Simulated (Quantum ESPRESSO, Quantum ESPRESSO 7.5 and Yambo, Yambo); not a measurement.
**Quasiparticle gap of Mg2Ge (Fm-3m) in Yambo**

Aim: the G0W0 gap of Mg2Ge (Fm-3m) on PBE, step by step.

Method: PBE and many-body steps on it, plane waves, in Quantum ESPRESSO 7.5 and Yambo 5.3.0.

The database entry behind the starting cell differs from later determinations by our own check (0.1 to 0.3 % short, probably kX units), so it need not match the best structure at ambient conditions.

**1. Set-up**

The structure is cubic, space group Fm-3m (No. 225). The conventional cell has a = 6.378 Å, b = 6.378 Å, c = 6.378 Å, α = 90.00°, β = 90.00°, γ = 90.00°. Nearest to Mg lie 4 Ge at 2.76 Å. Nearest to Ge lie 8 Mg at 2.76 Å. Farther neighbours are not listed.

The cell and positions come from the Crystallography Open Database and are kept as given unless a step says otherwise.

**2. Ground state**

This step: Quantum ESPRESSO 7.5; DFT, PBE, plane waves, norm-conserving pseudopotentials.

The ground-state density comes first.

Input file pw.in:

```
&control
  calculation = 'scf'
  prefix = 'x'
  outdir = 'o'
  pseudo_dir = 'pseudo'
/
&system
  ibrav = 0
  nat = 3
  ntyp = 2
  ecutwfc = 116.0
  nbnd = 26
  force_symmorphic = .true.
/
&electrons
  conv_thr = 1e-10
  electron_maxstep = 80
  mixing_beta = 0.5
/
ATOMIC_SPECIES
  Mg 24.305 Mg.upf
  Ge 72.63 Ge.upf
CELL_PARAMETERS angstrom
  0.0000000000 3.1890000000 3.1890000000
  3.1890000000 0.0000000000 3.1890000000
  3.1890000000 3.1890000000 -0.0000000000
ATOMIC_POSITIONS crystal
  Mg 0.2500000000 0.2500000000 0.2500000000
  Mg 0.7500000000 0.7500000000 0.7500000000
  Ge 0.0000000000 0.0000000000 0.0000000000
K_POINTS automatic
  6 6 6 0 0 0
```

On the command line:

```bash
$ OMP_NUM_THREADS=1 mpirun -n 4 pw.x -nk 4 -in pw.in > pw.out
```

What it wrote:

```text
Program PWSCF v.7.5 starts

     This program is part of the open-source Quantum ESPRESSO suite
     for quantum simulation of materials; please cite
         "P. Giannozzi et al., J. Phys.:Condens. Matter 21 395502 (2009);
         "P. Giannozzi et al., J. Phys.:Condens. Matter 29 465901 (2017);
         "P. Giannozzi et al., J. Chem. Phys. 152 154105 (2020);
     in publications or presentations arising from this work. More details at
     Message from routine setup:
     using ibrav=0 with symmetry is DISCOURAGED, use correct ibrav instead

     G-vector sticks info

     bravais-lattice index     =            0
     lattice parameter (alat)  =       8.5225  a.u.
     unit-cell volume          =     437.7137 (a.u.)^3
     number of atoms/cell      =            3
     number of atomic types    =            2
     number of electrons       =        42.00
     number of Kohn-Sham states=           26
     kinetic-energy cutoff     =     116.0000  Ry
     charge density cutoff     =     464.0000  Ry
     scf convergence threshold =      1.0E-10
     mixing beta               =       0.5000
     number of iterations used =            8  plain     mixing
     Exchange-correlation= PBE
                           (   1   4   3   4   0   0   0)

     celldm(1)=   8.522527  celldm(2)=   0.000000  celldm(3)=   0.000000
     celldm(4)=   0.000000  celldm(5)=   0.000000  celldm(6)=   0.000000

     crystal axes: (cart. coord. in units of alat)
               a(1) = (   0.000000   0.707107   0.707107 )
               a(2) = (   0.707107   0.000000   0.707107 )
               a(3) = (   0.707107   0.707107  -0.000000 )

     reciprocal axes: (cart. coord. in units 2 pi/alat)
               b(1) = ( -0.707107  0.707107  0.707107 )
               b(2) = (  0.707107 -0.707107  0.707107 )
               b(3) = (  0.707107  0.707107 -0.707107 )
     Pseudo is Norm-conserving, Zval = 10.0
     Generated using ONCVPSP code by D. R. Hamann
     Using radial grid of 1510 points,  4 beta functions with:
     Pseudo is Norm-conserving + core correction, Zval = 22.0
     Generated using ONCVPSP code by D. R. Hamann
     Using radial grid of 1560 points,  6 beta functions with:
     Mg               10.00    24.30500     Mg( 1.00)
     Ge               22.00    72.63000     Ge( 1.00)

     48 Sym. Ops., with inversion, found

   Cartesian axes

     site n.     atom                  positions (alat units)
         1        Mg     tau(   1) = (   0.3535534   0.3535534   0.3535534  )
         2        Mg     tau(   2) = (   1.0606602   1.0606602   1.0606602  )
         3        Ge     tau(   3) = (   0.0000000   0.0000000   0.0000000  )

     number of k points=    16
                       cart. coord. in units 2pi/alat
        k(    1) = (   0.0000000   0.0000000   0.0000000), wk =   0.0092593
        k(    2) = (   0.1178511   0.1178511  -0.1178511), wk =   0.0740741
        k(    3) = (   0.2357023   0.2357023  -0.2357023), wk =   0.0740741
        k(    4) = (  -0.3535534  -0.3535534   0.3535534), wk =   0.0370370
        k(    5) = (   0.2357023   0.0000000  -0.0000000), wk =   0.0555556
        k(    6) = (   0.3535534   0.1178511  -0.1178511), wk =   0.2222222
        k(    7) = (  -0.2357023  -0.4714045   0.4714045), wk =   0.2222222
        k(    8) = (  -0.1178511  -0.3535534   0.3535534), wk =   0.2222222
        k(    9) = (   0.0000000  -0.2357023   0.2357023), wk =   0.1111111
        k(   10) = (   0.4714045   0.0000000  -0.0000000), wk =   0.0555556
     [... 4 further rows ...]
        k(   15) = (  -0.1178511  -0.3535534   0.5892557), wk =   0.2222222
        k(   16) = (  -0.7071068   0.2357023   0.0000000), wk =   0.1111111

     Dense  grid:    74129 G-vectors     FFT dimensions: (  60,  60,  60)

     Initial potential from superposition of free atoms

     starting charge      41.9976, renormalised to      42.0000
     Starting wfcs are   23 randomized atomic wfcs +    3 random wfcs

     per-process dynamical memory:    60.1 Mb

     Self-consistent Calculation

     iteration #  1     ecut=   116.00 Ry     beta= 0.50

     Threshold (ethr) on eigenvalues was too large:
     Diagonalizing with lowered threshold

     total energy              =    -796.91517570 Ry
     estimated scf accuracy    <       0.11706956 Ry

     iteration #  2     ecut=   116.00 Ry     beta= 0.50

     total energy              =    -796.93221540 Ry
     estimated scf accuracy    <       0.00670812 Ry

     iteration #  3     ecut=   116.00 Ry     beta= 0.50

     total energy              =    -796.93277410 Ry
     estimated scf accuracy    <       0.00112700 Ry

     iteration #  4     ecut=   116.00 Ry     beta= 0.50

     total energy              =    -796.93281305 Ry
     estimated scf accuracy    <       0.00008416 Ry

     iteration #  5     ecut=   116.00 Ry     beta= 0.50

     total energy              =    -796.93281725 Ry
     estimated scf accuracy    <       0.00000190 Ry

     iteration #  6     ecut=   116.00 Ry     beta= 0.50

     total energy              =    -796.93281765 Ry
     estimated scf accuracy    <       0.00000093 Ry

     iteration #  7     ecut=   116.00 Ry     beta= 0.50

     total energy              =    -796.93281782 Ry
     estimated scf accuracy    <          3.1E-09 Ry

     iteration #  8     ecut=   116.00 Ry     beta= 0.50

     total energy              =    -796.93281782 Ry
     estimated scf accuracy    <          5.4E-10 Ry

     iteration #  9     ecut=   116.00 Ry     beta= 0.50

     End of self-consistent calculation

          k = 0.0000 0.0000 0.0000 (  9257 PWs)   bands (ev):

  -155.2770-102.4054-102.4054-102.4054 -68.6299 -68.6270 -35.4076 -35.4076
   -35.4076 -35.3938 -35.3938 -35.3938 -16.1336 -16.1336 -16.1336 -16.1155
   -16.1155  -2.2447   7.5212   7.5212   7.5212   8.5667  10.3316  10.3316
    10.3316  13.6739

          k = 0.1179 0.1179-0.1179 (  9270 PWs)   bands (ev):

  -155.2770-102.4054-102.4054-102.4054 -68.6297 -68.6272 -35.4067 -35.4066
   -35.4066 -35.3948 -35.3947 -35.3947 -16.1336 -16.1333 -16.1333 -16.1154
   -16.1154  -2.0155   5.5982   7.2666   7.2666   9.1370  10.7413  10.7413
    11.2789  12.6545

          k = 0.2357 0.2357-0.2357 (  9222 PWs)   bands (ev):

  -155.2770-102.4054-102.4054-102.4054 -68.6292 -68.6278 -35.4044 -35.4042
   -35.4042 -35.3976 -35.3973 -35.3973 -16.1336 -16.1328 -16.1328 -16.1153
   -16.1153  -1.4263   3.5768   6.9150   6.9150   8.7109  10.5504  10.5504
    12.6183  13.5621

          k =-0.3536-0.3536 0.3536 (  9264 PWs)   bands (ev):

     [... further k-points ...]

     highest occupied, lowest unoccupied level (ev):     7.5212    7.6559

!    total energy              =    -796.93281782 Ry
     estimated scf accuracy    <          2.1E-11 Ry

     The total energy is the sum of the following terms:
     one-electron contribution =    -720.71129743 Ry
     hartree contribution      =     347.47108677 Ry
     xc contribution           =     -86.86310765 Ry
     ewald contribution        =    -336.82949950 Ry

     convergence has been achieved in   9 iterations

     XML data file, charge density, pseudopotentials, collected wavefunctions

=------------------------------------------------------------------------------=
   JOB DONE.
=------------------------------------------------------------------------------=
```

Elapsed: 16 s, on 4 MPI ranks of Arm Neoverse V1, shared host; peak memory 0.5 GiB; 63 s of CPU time.

This step gave:

```yaml
total_energy: -10842.8234 eV
gap: 0.1347 eV
k_of_the_valence_top: 0, 0, 0
k_of_the_conduction_bottom: 0, -0.5, -0.5
least_direct_gap: 1.045 eV
```

The gap is indirect, with the least direct gap 0.91 eV higher.

**3. Bands along the symmetry lines**

The cheap functional maps the bands first; the places of the edges decide which points the dearer methods must see.

Input file pw.in:

```
&control
  calculation = 'bands'
  prefix = 'x'
  outdir = 'o'
  pseudo_dir = 'pseudo'
/
&system
  ibrav = 0
  nat = 3
  ntyp = 2
  ecutwfc = 116.0
  nbnd = 27
  force_symmorphic = .true.
/
&electrons
  conv_thr = 1e-9
  electron_maxstep = 80
  diago_full_acc = .true.
  diago_thr_init = 5e-6
/
ATOMIC_SPECIES
  Mg 24.305 Mg.upf
  Ge 72.63 Ge.upf
CELL_PARAMETERS angstrom
  0.0000000000 3.1890000000 3.1890000000
  3.1890000000 0.0000000000 3.1890000000
  3.1890000000 3.1890000000 -0.0000000000
ATOMIC_POSITIONS crystal
  Mg 0.2500000000 0.2500000000 0.2500000000
  Mg 0.7500000000 0.7500000000 0.7500000000
  Ge 0.0000000000 0.0000000000 0.0000000000
K_POINTS crystal
  50
  0.00000000 0.00000000 0.00000000 1
  0.06250000 0.00000000 0.06250000 1
  0.12500000 0.00000000 0.12500000 1
  0.18750000 0.00000000 0.18750000 1
  0.25000000 0.00000000 0.25000000 1
  0.31250000 0.00000000 0.31250000 1
  0.37500000 0.00000000 0.37500000 1
  0.43750000 0.00000000 0.43750000 1
  0.50000000 0.00000000 0.50000000 1
  0.51562500 0.03125000 0.51562500 1
  0.53125000 0.06250000 0.53125000 1
  0.54687500 0.09375000 0.54687500 1
  0.56250000 0.12500000 0.56250000 1
  0.57812500 0.15625000 0.57812500 1
  0.59375000 0.18750000 0.59375000 1
  0.60937500 0.21875000 0.60937500 1
  0.62500000 0.25000000 0.62500000 1
  0.37500000 0.37500000 0.75000000 1
  0.32812500 0.32812500 0.65625000 1
  0.28125000 0.28125000 0.56250000 1
  0.23437500 0.23437500 0.46875000 1
  0.18750000 0.18750000 0.37500000 1
  0.14062500 0.14062500 0.28125000 1
  0.09375000 0.09375000 0.18750000 1
  0.04687500 0.04687500 0.09375000 1
  0.00000000 0.00000000 0.00000000 1
  0.06250000 0.06250000 0.06250000 1
  0.12500000 0.12500000 0.12500000 1
  0.18750000 0.18750000 0.18750000 1
  0.25000000 0.25000000 0.25000000 1
  0.31250000 0.31250000 0.31250000 1
  0.37500000 0.37500000 0.37500000 1
  0.43750000 0.43750000 0.43750000 1
  0.50000000 0.50000000 0.50000000 1
  0.50000000 0.46875000 0.53125000 1
  0.50000000 0.43750000 0.56250000 1
  0.50000000 0.40625000 0.59375000 1
  0.50000000 0.37500000 0.62500000 1
  0.50000000 0.34375000 0.65625000 1
  0.50000000 0.31250000 0.68750000 1
  0.50000000 0.28125000 0.71875000 1
  0.50000000 0.25000000 0.75000000 1
  0.50000000 0.21875000 0.71875000 1
  0.50000000 0.18750000 0.68750000 1
  0.50000000 0.15625000 0.65625000 1
  0.50000000 0.12500000 0.62500000 1
  0.50000000 0.09375000 0.59375000 1
  0.50000000 0.06250000 0.56250000 1
  0.50000000 0.03125000 0.53125000 1
  0.50000000 0.00000000 0.50000000 1
```

What it wrote:

```text
[banner, memory and clock lines left out]
Program PWSCF v.7.5 starts

     Atomic positions and unit cell read from directory:
     o/x.save/

     Message from routine setup:
     using ibrav=0 with symmetry is DISCOURAGED, use correct ibrav instead

     G-vector sticks info

     bravais-lattice index     =            0
     lattice parameter (alat)  =       8.5225  a.u.
     unit-cell volume          =     437.7137 (a.u.)^3
     number of atoms/cell      =            3
     number of atomic types    =            2
     number of electrons       =        42.00
     number of Kohn-Sham states=           27
     kinetic-energy cutoff     =     116.0000  Ry
     charge density cutoff     =     464.0000  Ry
     Exchange-correlation= PBE
                           (   1   4   3   4   0   0   0)

     celldm(1)=   8.522527  celldm(2)=   0.000000  celldm(3)=   0.000000
     celldm(4)=   0.000000  celldm(5)=   0.000000  celldm(6)=   0.000000

     crystal axes: (cart. coord. in units of alat)
               a(1) = (   0.000000   0.707107   0.707107 )
               a(2) = (   0.707107   0.000000   0.707107 )
               a(3) = (   0.707107   0.707107  -0.000000 )

     reciprocal axes: (cart. coord. in units 2 pi/alat)
               b(1) = ( -0.707107  0.707107  0.707107 )
               b(2) = (  0.707107 -0.707107  0.707107 )
               b(3) = (  0.707107  0.707107 -0.707107 )
     Pseudo is Norm-conserving, Zval = 10.0
     Generated using ONCVPSP code by D. R. Hamann
     Using radial grid of 1510 points,  4 beta functions with:
     Pseudo is Norm-conserving + core correction, Zval = 22.0
     Generated using ONCVPSP code by D. R. Hamann
     Using radial grid of 1560 points,  6 beta functions with:
     Mg               10.00    24.30500     Mg( 1.00)
     Ge               22.00    72.63000     Ge( 1.00)

     48 Sym. Ops., with inversion, found

   Cartesian axes

     site n.     atom                  positions (alat units)
         1        Mg     tau(   1) = (   0.3535534   0.3535534   0.3535534  )
         2        Mg     tau(   2) = (   1.0606602   1.0606602   1.0606602  )
         3        Ge     tau(   3) = (   0.0000000   0.0000000   0.0000000  )

     number of k points=    50
                       cart. coord. in units 2pi/alat
        k(    1) = (   0.0000000   0.0000000   0.0000000), wk =   0.0400000
        k(    2) = (   0.0000000   0.0883883   0.0000000), wk =   0.0400000
        k(    3) = (   0.0000000   0.1767767   0.0000000), wk =   0.0400000
[...]
[... 38 further rows ...]
        k(   49) = (   0.0441942   0.7071068   0.0000000), wk =   0.0400000
        k(   50) = (   0.0000000   0.7071068   0.0000000), wk =   0.0400000

     Dense  grid:    74129 G-vectors     FFT dimensions: (  60,  60,  60)

     The potential is recalculated from file :
     o/x.save/charge-density

     Starting wfcs are   23 randomized atomic wfcs +    4 random wfcs

     Band Structure Calculation

     End of band structure calculation

          k = 0.0000 0.0000 0.0000 (  9257 PWs)   bands (ev):

  -155.2769-102.4054-102.4054-102.4054 -68.6299 -68.6270 -35.4075 -35.4075
   -35.4075 -35.3938 -35.3938 -35.3938 -16.1335 -16.1335 -16.1335 -16.1154
   -16.1154  -2.2447   7.5212   7.5212   7.5212   8.5667  10.3316  10.3316
    10.3316  13.6507  13.6739

          k = 0.0000 0.0884 0.0000 (  9297 PWs)   bands (ev):

  -155.2769-102.4054-102.4054-102.4054 -68.6299 -68.6271 -35.4076 -35.4076
   -35.4069 -35.3944 -35.3937 -35.3937 -16.1336 -16.1335 -16.1335 -16.1155
[...]
10.5582  12.8508  13.7049

          k = 0.0000 0.1768 0.0000 (  9265 PWs)   bands (ev):

  -155.2769-102.4054-102.4054-102.4054 -68.6298 -68.6272 -35.4078 -35.4078
[...]
11.1200  11.8915  13.8673

          k = 0.0000 0.2652-0.0000 (  9245 PWs)   bands (ev):

[...]
k =-0.0000 0.4419 0.0000 (  9229 PWs)   bands (ev):

[...]
k = 0.0000 0.5303-0.0000 (  9244 PWs)   bands (ev):

[...]
k =-0.0000 0.6187 0.0000 (  9236 PWs)   bands (ev):

[...]
k = 0.5303 0.5303-0.0000 (  9214 PWs)   bands (ev):

[...]
k = 0.1326 0.7071-0.0000 (  9222 PWs)   bands (ev):

[...]
k = 0.0884 0.7071-0.0000 (  9222 PWs)   bands (ev):

[...]
k = 0.0442 0.7071 0.0000 (  9228 PWs)   bands (ev):

  -155.2769-102.4054-102.4054-102.4054 -68.6289 -68.6280 -35.4111 -35.4092
[...]
15.4546  15.9431  16.4983

          k = 0.0000 0.7071 0.0000 (  9272 PWs)   bands (ev):

  -155.2769-102.4054-102.4054-102.4054 -68.6289 -68.6280 -35.4111 -35.4092
   -35.4092 -35.3924 -35.3924 -35.3910 -16.1350 -16.1314 -16.1314 -16.1162
   -16.1143  -0.5375   2.9739   5.4995   5.4995   7.6559   8.0643  15.4447
    15.4447  16.4434  16.5541

     XML data file, pseudopotentials, collected wavefunctions
```

It took 11 s on 4 MPI ranks; peak memory 0.41 GiB.

This step gave:

| Quantity | Value |
| --- | --- |
| gap | 0.1347 eV |
| k of the valence top | 0, 0, 0 |
| k of the conduction bottom | 0.5, 0, 0.5 |
| least direct gap | 1.045 eV |

The gap is 0.135 eV, as in the run before at this level.

Electronic bands along the path, in eV, zero at the top of the highest filled band:

```csv
point,band 18,band 19,band 20,band 21,band 22,band 23,band 24,band 25
Γ,-9.77,0.00,0.00,0.00,1.05,2.81,2.81,2.81
halfway,-9.10,-2.73,-1.30,-1.30,1.37,1.74,5.12,5.12
X,-8.06,-4.55,-2.02,-2.02,0.13,0.54,7.92,7.92
halfway,-8.05,-4.44,-2.67,-1.94,0.38,1.35,7.19,7.23
U,-8.08,-4.11,-3.52,-1.69,0.70,3.13,6.06,6.10
jump to K,-8.08,-4.11,-3.52,-1.69,0.70,3.13,6.06,6.10
halfway,-9.04,-3.17,-2.01,-0.40,2.28,3.61,3.67,3.70
Γ,-9.77,0.00,0.00,0.00,1.05,2.81,2.81,2.81
halfway,-9.27,-3.01,-0.45,-0.45,1.40,3.25,3.25,4.78
L,-8.52,-4.87,-0.74,-0.74,1.01,2.75,2.75,4.84
halfway,-8.30,-4.48,-2.61,-1.52,2.26,2.37,4.73,5.33
W,-8.03,-3.69,-3.69,-2.72,2.78,3.73,3.78,3.78
halfway,-8.04,-4.33,-2.73,-2.43,1.13,1.64,5.87,6.34
X,-8.06,-4.55,-2.02,-2.02,0.13,0.54,7.92,7.92
```

The electronic bands as a text plot (rows in eV, shown from -8.0 to 4.1 only):

```
    3.9 |                     +++++++      +         +   +++
    3.4 |  ++             +      ++      ++++       +    + +
    2.8 |++              +         ++++++++  +++++++   ++++ +
    2.3 |  +++                  +++                 +++++  +
    1.8 |    +++        +     ++   ++    ++         ++      ++
    1.3 | +   ++       +    ++       +  +  +++++  ++         ++
    0.8 |+      +++++ +  +++          ++        ++            +++
    0.3 |         +++++++                                      ++
   -0.2 |**                     ************
   -0.7 | ****                **   ***  *   ********
   -1.2 |  ** **           ***   **      **       ****
   -1.7 |       ***    ****        **               * **
   -2.2 |    *     ****         *          *         *  *    ****
   -2.7 |     **       **     ** **                   *  ******
   -3.2 |       **       *  **  *           *          **   *
   -3.7 |                 ******             **          ***
   -4.2 |         ***  ****                    *       **   ***
   -4.7 |            **                         *******        **
   -5.2 |
   -5.7 |
   -6.2 |
   -6.7 |
   -7.2 |
   -7.7 |
         Γ           X  U|K            Γ         L        W     X
```

(Continued in part 2 of 3.)

[Paths, hosts, dates, memory and timing lines, banners, echoed tables and standing remarks are left out of the program output.]

[Logs are printed without paths, hosts, clocks, repeated set-up lines and the standing remarks that a program may print on its own settings, such as how far it seeks lower states.]

[Runs of the session that timed out or met a known fault of the program may be left out.]

[Hosts, paths, dates, database ids (printed as entryN), source tags and the programs' standing remarks are cut or masked in the printed files.]
